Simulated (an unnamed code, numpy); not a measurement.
# Zero-field splitting of Ni²⁺ in RbNiCl₃ from the anisotropy of its computed g values

In hexagonal RbNiCl₃, face-sharing NiCl₆ octahedra form chains along the $c$ axis, each Ni²⁺ ion carrying a spin $S=1$. The zero-field splitting parameter $D$ tells whether a single ion prefers its spin along the chain ($D<0$) or across it ($D>0$), and how far apart its levels lie without a field. Anyone modelling such a chain magnet needs both. Since $D$ and the anisotropy of $g$ have a common origin, one can be estimated from the other. The first attempt below contains an error, which is found and corrected further on.

## One sum behind two quantities

The starting point is spin-orbit coupling plus the Zeeman energy,

$$H=\lambda\,\mathbf L\cdot\mathbf S+\mu_B\mathbf B\cdot(\mathbf L+g_e\mathbf S),\qquad \lambda=\pm\frac{\xi}{2S},$$

with the plus sign for a shell less than half full and the minus sign for one more than half full. The orbital ground state is not degenerate, so $\mathbf L$ has no expectation value in it and acts only in second order. Keeping only excited orbital states of the same spin, we define

$$\Lambda_{\mu\nu}=\sum_n\frac{\langle0|L_\mu|n\rangle\langle n|L_\nu|0\rangle}{E_n-E_0}$$

and obtain the spin Hamiltonian

$$H_{\rm eff}=g_e\mu_B\mathbf B\cdot\mathbf S-\sum_{\mu\nu}\Lambda_{\mu\nu}(\lambda S_\mu+\mu_BB_\mu)(\lambda S_\nu+\mu_BB_\nu).$$

The cross terms and the terms quadratic in the spin give

$$g_{\mu\nu}=g_e\delta_{\mu\nu}-2\lambda\Lambda_{\mu\nu},\qquad D_{\mu\nu}=-\lambda^2\Lambda_{\mu\nu}.$$

Eliminating $\Lambda$ for an axial site leaves

$$D=D_{zz}-\tfrac12(D_{xx}+D_{yy})=\frac{\lambda}{2}(g_\parallel-g_\perp).$$

The expansion needs $|\lambda|\Lambda\ll1$. It fails when another orbital state lies close to the ground state, and the relation also loses its footing when heavy ligands add strong spin-orbit coupling of their own.

| quantity | symbol | value | unit | origin |
| --- | --- | --- | --- | --- |
| g along the main axis (free-electron value plus orbital moment over S) | $g_\parallel$ | 2.1446 | – | computed [1] |
| mean g across it | $g_\perp$ | 2.1540 | – | computed [1] |
| one-electron spin-orbit constant of the free Ni²⁺ d shell | $\xi$ | 98.2 | meV | computed [2] |
| spin of the ion | $S$ | 1.0 | – | computed [1] |
| spin moment inside the Ni sphere | $m$ | 1.41 | μB | computed [1] |

[1] Computed: unnamed code, LDA, k mesh 3×3×3, smearing 0.01 eV, spin-orbit coupling added to a collinear run to the order of the response, parallel moments, positions as given in the measured cell.

[2] Computed: numpy 2.5.5, non-relativistic spherical LDA ion on a logarithmic grid; ξ = (ħ²/2m²c²)⟨(1/r) dV/dr⟩.

Constants: $g_e$ = 2.0023; 0.12398 meV per cm⁻¹; $hc/k_B$ = 1.4388 K per cm⁻¹.

## First attempt

The spin of Ni²⁺ comes from two singly occupied orbitals. Treating them like the two electrons of a d² shell, we take the plus sign:

$$\lambda=\frac{\xi}{2S}=\frac{98.2\ \text{meV}}{2\times1.0}=49.1\ \text{meV}.$$

The anisotropy of $g$ is

$$g_\parallel-g_\perp=2.1446-2.1540=-0.00940,$$

and therefore

$$D=\frac{49.1\ \text{meV}}{2}\times(-0.00940)=-0.231\ \text{meV}.$$

This would make the chain axis the easy direction.

## A sum of squares that comes out negative

The mean shift of $g$ offers a check, because it fixes the mean of $\Lambda$:

$$\Delta g=\frac{2.1446+2\times2.1540}{3}-2.0023=0.1486,$$

$$\bar\Lambda=-\frac{\Delta g}{2\lambda}=-\frac{0.1486}{2\times49.1\times10^{-3}\ \text{eV}}=-1.51\ \text{eV}^{-1}.$$

This is impossible. Each diagonal element of $\Lambda$ is a sum of squared matrix elements divided by positive excitation energies.

The fault lies in the sign of $\lambda$. A d⁸ shell is more than half full, and its two unpaired spins belong to two holes. A full shell has no net spin-orbit coupling, so taking an electron out leaves minus that electron's coupling energy. The shell's orbital moment and spin are both opposite to those of the missing electron, so their product is unchanged and the minus sign remains.

## The corrected values

With the minus sign,

$$\lambda=-\frac{98.2\ \text{meV}}{2\times1.0}=-49.1\ \text{meV},$$

$$\bar\Lambda=-\frac{0.1486}{2\times(-49.1\times10^{-3}\ \text{eV})}=1.51\ \text{eV}^{-1}.$$

The mean is now positive, and $|\lambda|\bar\Lambda$ is below one tenth, so the expansion is sound. The splitting parameter becomes

$$D=\frac{-49.1\ \text{meV}}{2}\times(-0.00940)=0.231\ \text{meV},$$

$$\frac{D}{hc}=\frac{0.231\ \text{meV}}{0.12398\ \text{meV}/\text{cm}^{-1}}=1.86\ \text{cm}^{-1}.$$

In the crystal the magnetic orbitals spread onto chlorine, which weakens the coupling. The share of the spin inside the Ni sphere gives a rough reduction factor:

$$k=\frac{1.41}{2\times1.0}=0.70,\qquad D_k=0.70\times1.86\ \text{cm}^{-1}=1.30\ \text{cm}^{-1}.$$

The levels follow from $E(M)=D\,[M^2-S(S+1)/3]$. For $S=1$ and positive $D$, the state $M=0$ lies lowest and the pair $M=\pm1$ lies above it by $(2S-1)|D|=|D|$. With the free-ion $\lambda$, the spacing as a temperature is

$$\frac{\Delta}{k_B}=(2\times1.0-1)\times1.86\ \text{cm}^{-1}\times1.4388\ \text{K}/\text{cm}^{-1}=2.68\ \text{K}.$$

This is the spacing for an ion taken on its own. In RbNiCl₃ the exchange along the chains is stronger, and $D$ acts there as a weak preference for a direction.

## Against the direction energies

The reference is a density-functional calculation in the local-density approximation (LDA), the same one that gives the $g$ values. It compares the energies of parallel moments pointing in different directions and divides the difference per ion by $S(S-\tfrac12)$.

| quantity | by hand | reference | unit | hand value less reference |
| --- | --- | --- | --- | --- |
| D, free-ion λ | 1.86 | 5.95 (a) | cm⁻¹ | −4.09 (−69 %) |
| D, reduced λ | 1.30 | 5.95 (a) | cm⁻¹ | −4.65 (−78 %) |

(a) Full calculation: unnamed code, LDA, k mesh 3×3×3, smearing 0.01 eV, spin-orbit coupling added to a collinear run to the order of the response, parallel moments, positions as given in the measured cell; D from the energies of the spin directions per ion over S(S − 1/2).

Both numbers make the chain axis the hard direction, but the reference is about three times the free-ion estimate. Reducing $\lambda$ for covalency widens the gap. So would a spectroscopic $\xi$, which for 3d ions is usually somewhat smaller than the LDA value.

Part of the gap may lie in the reference's divisor. For a spin pointing along one axis, the mean square of its component is $S^2$ along that axis and $S/2$ along each transverse one; the difference gives $S(S-\tfrac12)=\tfrac12$. The transverse part comes from excited states in which the spin is tilted by one unit. In a calculation with a single determinant, such a tilt means flipping one electron against the exchange field. The flipped state is not a pure spin state and costs extra energy, so this part need not carry the weight $S/2$. If it dropped out entirely, the divisor would be $S^2=1$ and the reference would fall to roughly 3 cm⁻¹. That is the largest correction this argument allows, and the estimate would still be too low.

The remainder is small on the scale of the $g$ shifts. The anisotropy is only about 6 % of the mean shift, so a change of 0.006 in one $g$ value, some 4 % of its shift, moves $D$ by about 1 cm⁻¹. States of lower spin, which enter $D$ but not $g$, are a less likely cause: in a d⁸ ion the singlet term often offsets part of $D$, whereas here the reference is the larger number.

The same sensitivity limits what the shared sign is worth. Experiments on ordered RbNiCl₃ find a weak preference for the chain axis, opposite to both computed results. A change of about 0.01 in the $g$ anisotropy is enough to bring the estimate to zero. For this compound the simple relation therefore gives no more than the order of magnitude of the computed splitting, a few cm⁻¹, and does not settle the sign of $D$.

Measured cost of a run of the study that this comes from (unnamed code, SCF, magnetic anisotropy and fields at the nuclei, LDA, spin-polarised, RbNiCl3, 10 atoms, k-mesh 3×3×3, cutoff 420 eV): 33 s on 2 threads of Intel Xeon Platinum 8488C (Sapphire Rapids), shared host.

[Starting structures of one or more of these runs were taken from the Crystallography Open Database.]
